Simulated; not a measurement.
## One crystal, many levels of theory: GaP (F-43m)

What gap does each level of theory give for GaP (F-43m), and in what time?

Main program and level: unnamed code; density functionals, hybrids and G0W0, plane waves, PAW.

**The experiments to reproduce.**

- Gap 2.25 ± 0.04 eV: optical gap from Tauc plot (fundamental, indirect); spectroscopic ellipsometry, Tauc-Lorentz fit and Tauc plot; 300 K; film (GaP layer on Si reference sample) on Si (“Assessment of GaPSb/Si tandem material association properties for photoelectrochemical cells”, 2020, arxiv:2002.02774).

This is a report of a sequence of runs, with most program output left out.

In doubt: masses and optical values from hybrid runs of this build are listed as unsure (steps 7, 8), which bears on the screening that GW takes from such a start.

## Step 1: Starting point

The structure is cubic, space group F-43m (No. 216). The conventional cell has a = 5.451 Å, b = 5.451 Å, c = 5.451 Å, α = 90.00°, β = 90.00°, γ = 90.00°. Ga has 4 P at 2.36 Å nearest. Nearest to P lie 4 Ga at 2.36 Å. Farther neighbours are not listed.

As a file:

```cif
data_structure
_symmetry_space_group_name_H-M 'F-43m'
_symmetry_Int_Tables_number 216
_cell_length_a 5.4505
_cell_length_b 5.4505
_cell_length_c 5.4505
_cell_angle_alpha 90.000
_cell_angle_beta 90.000
_cell_angle_gamma 90.000
_cell_volume 161.92
loop_
_atom_site_label
_atom_site_type_symbol
_atom_site_symmetry_multiplicity
_atom_site_Wyckoff_symbol
_atom_site_fract_x
_atom_site_fract_y
_atom_site_fract_z
_atom_site_occupancy
Ga1 Ga 4 a 0.00000 0.00000 0.00000 1
P1 P 4 d 0.25000 0.25000 0.75000 1
```

The cell and positions come from the Crystallography Open Database and are kept as given unless a step says otherwise.

The logs state that the PAW files were generated under PBE.

## Step 2: PBE on the 8×8×8 mesh

Levels along a band path and on the mesh show where this functional puts the band edges.

This step: DFT, PBE, plane waves, PAW; PAW set soft_1.

Input file input.yaml:

```yaml
crystal:
  lattice:
    - [0.0, 2.72525, 2.72525]
    - [2.72525, 0.0, 2.72525]
    - [2.72525, 2.72525, 0.0]
  atoms:
    - { symbol: Ga, position: [0.0, 0.0, 0.0] }
    - { symbol: P, position: [0.25, 0.25, 0.25] }
kpoints:
  mp_grid: { grid: [8, 8, 8] }
  band_path:
    path:
      - [[0.0, 0.0, 0.0], [-0.5, -0.5, 0.0], [-0.375, -0.375, 0.25]]
      - [[-0.375, 0.0, 0.375], [0.0, 0.0, 0.0], [0.0, 0.0, 0.5], [-0.5, -0.25, 0.25], [-0.5, -0.5, 0.0]]
    npoints: 10
hamiltonian:
  xc: pbe
  pseudopotentials: { kind: paw, paw: { folder: soft_1 } }
scf:
  occupations: { method: fermi_dirac, width: 0.02 }
  n_extra_bands: 4
output:
  eigenvalues: true
  write_density: true
  write_potential: true
  elf: true
  volumetric_format: npy
```

Launch:

```sh
> dft run input.yaml --threads 3 --pin off --max-ram 92160MiB --backend cuda --events-out ev --progress --plain --runs-dir out --devices 1 --max-vram 13GiB
```

Wall time 13 s (1 × NVIDIA H100 80GB HBM3 (shared by 6 runs) with 3 threads of AMD EPYC 7R13 (Zen 3), shared host); peak memory 0.89 GiB; 2.7 s of CPU time.

This step gave:

```
filled bands         : 9
gap                  : 1.603 eV
valence top at       : Γ
conduction bottom at : k = (-0.450, -0.450, 0.000)
least direct gap     : 1.830 eV
```

Over mesh and path the gap is 1.603 eV, from k = Γ to k = (-0.450, -0.450, 0.000). The least direct gap found is 1.830 eV, at k = Γ. On the 8×8×8 mesh alone the same run gives 1.642 eV, so that mesh misses an edge of PBE: 1.642 − 1.603 = +0.039 eV.

## Step 3: PBE+SOC on the 8×8×8 mesh

This run has two-component orbitals with spin-orbit coupling.

This step: DFT, PBE with spin-orbit coupling, plane waves, PAW; PAW set soft_1.

Input file input.yaml:

```yaml
crystal:
  lattice:
    - [0.0, 2.72525, 2.72525]
    - [2.72525, 0.0, 2.72525]
    - [2.72525, 2.72525, 0.0]
  atoms:
    - { symbol: Ga, position: [0.0, 0.0, 0.0] }
    - { symbol: P, position: [0.25, 0.25, 0.25] }
kpoints:
  mp_grid: { grid: [8, 8, 8] }
  band_path:
    path:
      - [0.0, 0.0, 0.0]
      - [-0.5, -0.5, 0.0]
      - [-0.375, -0.375, 0.25]
      - [-0.375, 0.0, 0.375]
      - [0.0, 0.0, 0.5]
      - [-0.5, -0.25, 0.25]
      - [-0.45, -0.45, 0.0]
    npoints: 1
hamiltonian:
  xc: pbe
  pseudopotentials: { kind: paw_fr, paw: { folder: soft_1 } }
scf:
  occupations: { method: fixed }
  n_extra_bands: 8
magnetization:
  noncollinear: true
  spin_orbit: true
output:
  eigenvalues: true
```

Wall time 7.4 s (1 × NVIDIA H100 80GB HBM3 (shared by 6 runs) with 3 threads); peak memory 0.92 GiB.

This step gave:

- gap: 1.575 eV
- valence top at: Γ
- conduction bottom at: k = (-0.450, -0.450, 0.000)
- least direct gap: 1.802 eV

Over mesh and listed points the gap is 1.575 eV, from k = Γ to k = (-0.450, -0.450, 0.000). The least direct gap found is 1.802 eV, at k = Γ. On the 8×8×8 mesh alone the same run gives 1.615 eV, so that mesh misses an edge of PBE+SOC: 1.615 − 1.575 = +0.040 eV. PBE+SOC against PBE: 1.575 − 1.603 = −0.028 eV, with the same mesh, set of files (read in its fully relativistic form for the spin-orbit run) and cutoff, and both edges at the same k points. The spin-orbit run sees mesh and listed points alone, so its gap is an upper bound: the coupling can move an edge off these points, the more so as this crystal has no centre of inversion, and the change over the zone, its sign included where it is small, is not known.

## Step 4: HSE06 on the 6×6×6 mesh

HSE06 mixes in a quarter of exact exchange at short range.

This step: DFT, HSE06, plane waves, PAW; PAW set soft_1.

input.yaml, the sections that differ from step 3:

```yaml
kpoints:
  mp_grid: { grid: [6, 6, 6] }
  band_path:
    path:
      - [0.0, 0.0, 0.0]
      - [-0.5, -0.5, 0.0]
      - [-0.375, -0.375, 0.25]
      - [-0.375, 0.0, 0.375]
      - [0.0, 0.0, 0.5]
      - [-0.5, -0.25, 0.25]
      - [-0.45, -0.45, 0.0]
    npoints: 1
hamiltonian:
  xc: hse06
  pseudopotentials: { kind: paw, paw: { folder: soft_1 } }
scf:
  occupations: { method: fixed }
  n_extra_bands: 4
# crystal, output: as in step 3
# magnetization: removed
```

The job ended after 16 s (1 × NVIDIA H100 80GB HBM3 (shared by 6 runs) with 3 threads; peak memory 1.1 GiB).

Numbers from this step:

- gap: 2.262 eV
- valence top at: Γ
- conduction bottom at: k = (-0.450, -0.450, 0.000)
- least direct gap: 2.799 eV
- exact-exchange fraction: 0.25

Over mesh and listed points the gap is 2.262 eV, from k = Γ to k = (-0.450, -0.450, 0.000). The least direct gap found is 2.799 eV, at k = Γ. On the 6×6×6 mesh alone the same run gives 2.290 eV, so that mesh misses an edge of HSE06: 2.290 − 2.262 = +0.028 eV. HSE06 against PBE: 2.262 − 1.603 = +0.659 eV. The runs also differ in mesh (8×8×8 and 6×6×6), so how much of this comes from the functional alone is not known.

## Step 5: HSE06+SOC on the 6×6×6 mesh

This step: DFT, HSE06 with spin-orbit coupling, plane waves, PAW; PAW set soft_1.

input.yaml, the sections that differ from step 4:

```yaml
hamiltonian:
  xc: hse06
  pseudopotentials: { kind: paw_fr, paw: { folder: soft_1 } }
scf:
  occupations: { method: fixed }
  n_extra_bands: 8
magnetization:
  noncollinear: true
  spin_orbit: true
output:
  eigenvalues: true
  write_density: true
  write_potential: true
  elf: true
  volumetric_format: npy
# crystal, kpoints: as in step 4
```

It took 35 s on 1 × NVIDIA H100 80GB HBM3 (shared by 6 runs) with 3 threads; peak memory 1.6 GiB.

This step gave:

```
gap                     : 2.230 eV
valence top at          : Γ
conduction bottom at    : k = (-0.450, -0.450, 0.000)
least direct gap        : 2.768 eV
exact-exchange fraction : 0.25
```

Over mesh and listed points the gap is 2.230 eV, from k = Γ to k = (-0.450, -0.450, 0.000). The least direct gap found is 2.768 eV, at k = Γ. On the 6×6×6 mesh alone the same run gives 2.258 eV, so that mesh misses an edge of HSE06+SOC: 2.258 − 2.230 = +0.028 eV. HSE06+SOC against HSE06: 2.230 − 2.262 = −0.032 eV, with the same mesh, set of files (read in its fully relativistic form for the spin-orbit run) and cutoff, and both edges at the same k points. The spin-orbit run sees mesh and listed points alone, so its gap is an upper bound: the coupling can move an edge off these points, the more so as this crystal has no centre of inversion, and the change over the zone, its sign included where it is small, is not known.

## Step 6: G0W0@PBE, 8×8×8 mesh, 1089 empty bands, screening to 520 eV, hard PAW files

G0W0 replaces the xc potential by a self-energy built once from the orbitals of the start. Levels are corrected in the window of bands that the input names, at points of the mesh.

This step: G0W0 on PBE, plane waves, PAW.

Input file input.yaml:

```yaml
crystal:
  lattice:
    - [0.0, 2.72525, 2.72525]
    - [2.72525, 0.0, 2.72525]
    - [2.72525, 2.72525, 0.0]
  atoms:
    - { symbol: Ga, position: [0.0, 0.0, 0.0] }
    - { symbol: P, position: [0.25, 0.25, 0.25] }
kpoints:
  mp_grid: { grid: [8, 8, 8] }
hamiltonian:
  xc: pbe
  pseudopotentials: { kind: paw, source: dft }
scf:
  occupations: { method: fixed }
gw:
  n_empty_bands: 1089
  ecut_chi: 520
  qp_bands: [v2, c2]
  qp_kpoints: band_edges
  screening: { model: contour_deformation }
```

The job ended after 12 min (1 × NVIDIA H100 80GB HBM3 (shared by 6 runs) with 3 threads; peak memory 9.3 GiB; 20 min of CPU time).

This step gave:

```
bands summed                                    : 1102
RPA ε∞ on this mesh (eigenvalues)               : 10.54, 10.54, 10.54
plane waves in the screening matrix             : 1067
G0W0 gap over the corrected points              : 2.244 eV
k of the valence top                            : 0, 0, 0
k of the conduction bottom                      : 0, -0.5, -0.5
starting gap on the mesh                        : 1.644 eV
Z at the valence top                            : 0.7660
Z at the conduction bottom                      : 0.7940
least direct G0W0 gap over the corrected points : 2.625 eV
```

Over 14 of 29 irreducible mesh points the G0W0 gap is 2.244 eV, from k = Γ to k = (0.000, -0.500, -0.500). The PBE gap of this run on the mesh is 1.644 eV. Other states bound it: the two that bound the G0W0 gap lie 1.656 eV apart in PBE, so state for state the correction is 2.244 − 1.656 = +0.588 eV, while gap against gap it is 2.244 − 1.644 = +0.600 eV.

## Step 7: G0W0@HSE06, 8×8×8 mesh, 363 empty bands, screening to 250 eV, hard PAW files

This step: G0W0 on HSE06, plane waves, PAW.

input.yaml, as its differences from that of step 6:

```diff
@@ -11,3 +11,3 @@
 hamiltonian:
-  xc: pbe
+  xc: hse06
   pseudopotentials: { kind: paw, source: dft }
@@ -16,4 +16,4 @@
 gw:
-  n_empty_bands: 1089
-  ecut_chi: 520
+  n_empty_bands: 363
+  ecut_chi: 250
   qp_bands: [v2, c2]
```

The job ended after 4.3 min (1 × NVIDIA H100 80GB HBM3 (shared by 6 runs) with 3 threads; peak memory 9.6 GiB; 8.3 min of CPU time).

This step gave:

```
bands summed                                    : 376
RPA ε∞ on this mesh (eigenvalues)               : 7.773, 7.773, 7.773
plane waves in the screening matrix             : 339
G0W0 gap over the corrected points              : 2.509 eV
k of the valence top                            : 0, 0, 0
k of the conduction bottom                      : 0, -0.5, -0.5
starting gap on the mesh                        : 2.287 eV
Z at the valence top                            : 0.7916
Z at the conduction bottom                      : 0.8157
least direct G0W0 gap over the corrected points : 3.054 eV
```

Over 14 of 29 irreducible mesh points the G0W0 gap is 2.509 eV, from k = Γ to k = (0.000, -0.500, -0.500). The HSE06 gap of this run on the mesh is 2.287 eV. The two states that bound the G0W0 gap lie that far apart at the start, so the correction of the gap is 2.509 − 2.287 = +0.222 eV. G0W0@HSE06 against G0W0@PBE with 376 bands (a further run, in the table below): 2.509 − 2.212 = +0.297 eV, with the same mesh, files and cutoffs, and both edges at the same k points.

## Step 8: G0W0@PBE0, 8×8×8 mesh, 363 empty bands, screening to 250 eV, hard PAW files

This step: G0W0 on PBE0, plane waves, PAW.

input.yaml, as its differences from that of step 7:

```diff
@@ -11,3 +11,3 @@
 hamiltonian:
-  xc: hse06
+  xc: pbe0
   pseudopotentials: { kind: paw, source: dft }
```

It took 4.1 min on 1 × NVIDIA H100 80GB HBM3 (shared by 6 runs) with 3 threads; peak memory 9.4 GiB; 8.4 min of CPU time.

This step gave:

* bands summed: 376
* RPA ε∞ on this mesh (eigenvalues): 6.879, 6.879, 6.879
* plane waves in the screening matrix: 339
* G0W0 gap over the corrected points: 2.669 eV
* k of the valence top: 0, 0, 0
* k of the conduction bottom: 0, -0.5, -0.5
* starting gap on the mesh: 2.945 eV
* Z at the valence top: 0.8042
* Z at the conduction bottom: 0.8266
* least direct G0W0 gap over the corrected points: 3.219 eV

Over 14 of 29 irreducible mesh points the G0W0 gap is 2.669 eV, from k = Γ to k = (0.000, -0.500, -0.500). The PBE0 gap of this run on the mesh is 2.945 eV. The two states that bound the G0W0 gap lie that far apart at the start, so the correction of the gap is 2.669 − 2.945 = −0.276 eV. G0W0@PBE0 against G0W0@HSE06 with 376 bands: 2.669 − 2.509 = +0.160 eV, with the same mesh, files and cutoffs, and both edges at the same k points.

## Step 9: G0W0@LDA, 8×8×8 mesh, 363 empty bands, screening to 250 eV, hard PAW files

This step: G0W0 on LDA, plane waves, PAW.

input.yaml, as its differences from that of step 8:

```diff
@@ -11,3 +11,3 @@
 hamiltonian:
-  xc: pbe0
+  xc: lda
   pseudopotentials: { kind: paw, source: dft }
```

Elapsed: 2.6 min, on 1 × NVIDIA H100 80GB HBM3 (shared by 6 runs) with 3 threads; peak memory 2.5 GiB.

Numbers from this step:

```yaml
bands_summed: 376
rpa_eps_infinity_on_this_mesh_eigenvalues: 11.54, 11.54, 11.54
plane_waves_in_the_screening_matrix: 339
g0w0_gap_over_the_corrected_points: 2.173 eV
k_of_the_valence_top: 0, 0, 0
k_of_the_conduction_bottom: 0, -0.5, -0.5
starting_gap_on_the_mesh: 1.491 eV
z_at_the_valence_top: 0.7641
z_at_the_conduction_bottom: 0.7920
least_direct_g0w0_gap_over_the_corrected_points: 2.528 eV
```

Over 14 of 29 irreducible mesh points the G0W0 gap is 2.173 eV, from k = Γ to k = (0.000, -0.500, -0.500). The LDA gap of this run on the mesh is 1.491 eV. Other states bound it: the two that bound the G0W0 gap lie 1.498 eV apart in LDA, so state for state the correction is 2.173 − 1.498 = +0.675 eV, while gap against gap it is 2.173 − 1.491 = +0.682 eV. G0W0@LDA against G0W0@PBE0 with 376 bands: 2.173 − 2.669 = −0.496 eV, with the same mesh, files and cutoffs, and both edges at the same k points.

[end of part 1 of 2]

[Paths, hosts, dates, memory and timing lines, banners, echoed tables and standing remarks are left out of the program output.]

[Logs are printed without paths, hosts, clocks, repeated set-up lines and the standing remarks that a program may print on its own settings, such as how far it seeks lower states.]

[Runs of the session that timed out or met a known fault of the program may be left out.]

[Cells called generated may have been cut or substituted from an entry of the Crystallography Open Database or the Materials Project.]

[Hosts, paths, dates, database ids (printed as entryN), source tags and the programs' standing remarks are cut or masked in the printed files.]

[Where an RPA ε∞ is given, it is that of the G0W0 mesh and is not shown converged in it. Names of k-points follow the symmetry that the program found, which can be lower than the space group named. Band edges on a path are those of the sampled points; other points can move an edge, and change direct to indirect where valleys lie close.]

[Hybrid gaps are those of their k-mesh and are not shown converged in it.]
